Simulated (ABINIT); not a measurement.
Two runs on GaAs (F-43m).

```
Ga As
1.0
     0.00000    2.82685    2.82685
     2.82685    0.00000    2.82685
     2.82685    2.82685    0.00000
Ga As
1 1
Direct
  0.00000 0.00000 0.00000
  0.25000 0.25000 0.25000
```

The cell and positions come from the Crystallography Open Database and are kept as given unless a step says otherwise.

The first (ABINIT, G0W0 on PBE, norm-conserving files, 4×4×4 mesh, 69 bands, screening to 130.6 eV, Godby-Needs plasmon pole) moved the gap on the mesh from 0.51 eV to 1.16 eV.

Q: What gap does the second give (ABINIT, evGW0 on PBE, norm-conserving files, 4×4×4 mesh, 69 bands, screening to 130.6 eV, Godby-Needs plasmon pole, carried to self-consistency)?

1.24 eV, that is +0.08 eV from the first. Updating the levels in G widens the gap a little.

The 4×4×4 mesh is coarse for this cell, which bears on the long-range parts of exchange and screening.

The norm-conserving file of at least one element keeps a d shell over frozen s and p shells of the same row. Exchange with those shells is missing from the self-energy, an error of 0.3 to 0.9 eV in cases checked, whose sign depends on which edge lies on those atoms.

Wall times in the study that this comes from, which may hold more runs than are used here (ABINIT, PBE, GaAs, 2 atoms, cutoff 38 Ha), all on 4 MPI ranks of Intel Xeon at 2.80GHz (Skylake/Cascade Lake), shared host:

| run | k-mesh | bands | screening cutoff | frequencies | runs | wall time |
| --- | --- | --- | --- | --- | --- | --- |
| SCF | 6×6×6 | – | – | – | 1 | 45 s |
| states at fixed density | 4×4×4 | 75 | – | – | 1 | 53 s |
| screening | 4×4×4 | 69 | 4.8 Ha | plasmon pole | 1 | 57 s |
| G0W0 self-energy | 4×4×4 | 69 | 4.8 Ha | plasmon pole | 1 | 12 s |
| evGW0 self-energy, one cycle | 4×4×4 | 69 | 4.8 Ha | plasmon pole | 4 | 71 s to 2.2 min each |

Each time is that of one step. Some steps read the files of earlier runs, which need not all be listed here.

[Paths, hosts, dates, memory and timing lines, banners, echoed tables and standing remarks are left out of the program output.]

[Logs are printed without paths, hosts, clocks, repeated set-up lines and the standing remarks that a program may print on its own settings, such as how far it seeks lower states.]

[Runs of the session that timed out or met a known fault of the program may be left out.]

[Hosts, paths, dates, database ids (printed as entryN), source tags and the programs' standing remarks are cut or masked in the printed files.]

[G0W0 gaps are taken among the corrected bands and points alone; a level outside them can change the order at an edge.]

[Where the unnamed code stands beside ABINIT at settings called matched, ABINIT's density can come from a denser mesh and the files from another edition; pairs whose starting gaps differed by over 0.03 eV were left out, so agreement reads better than it is.]
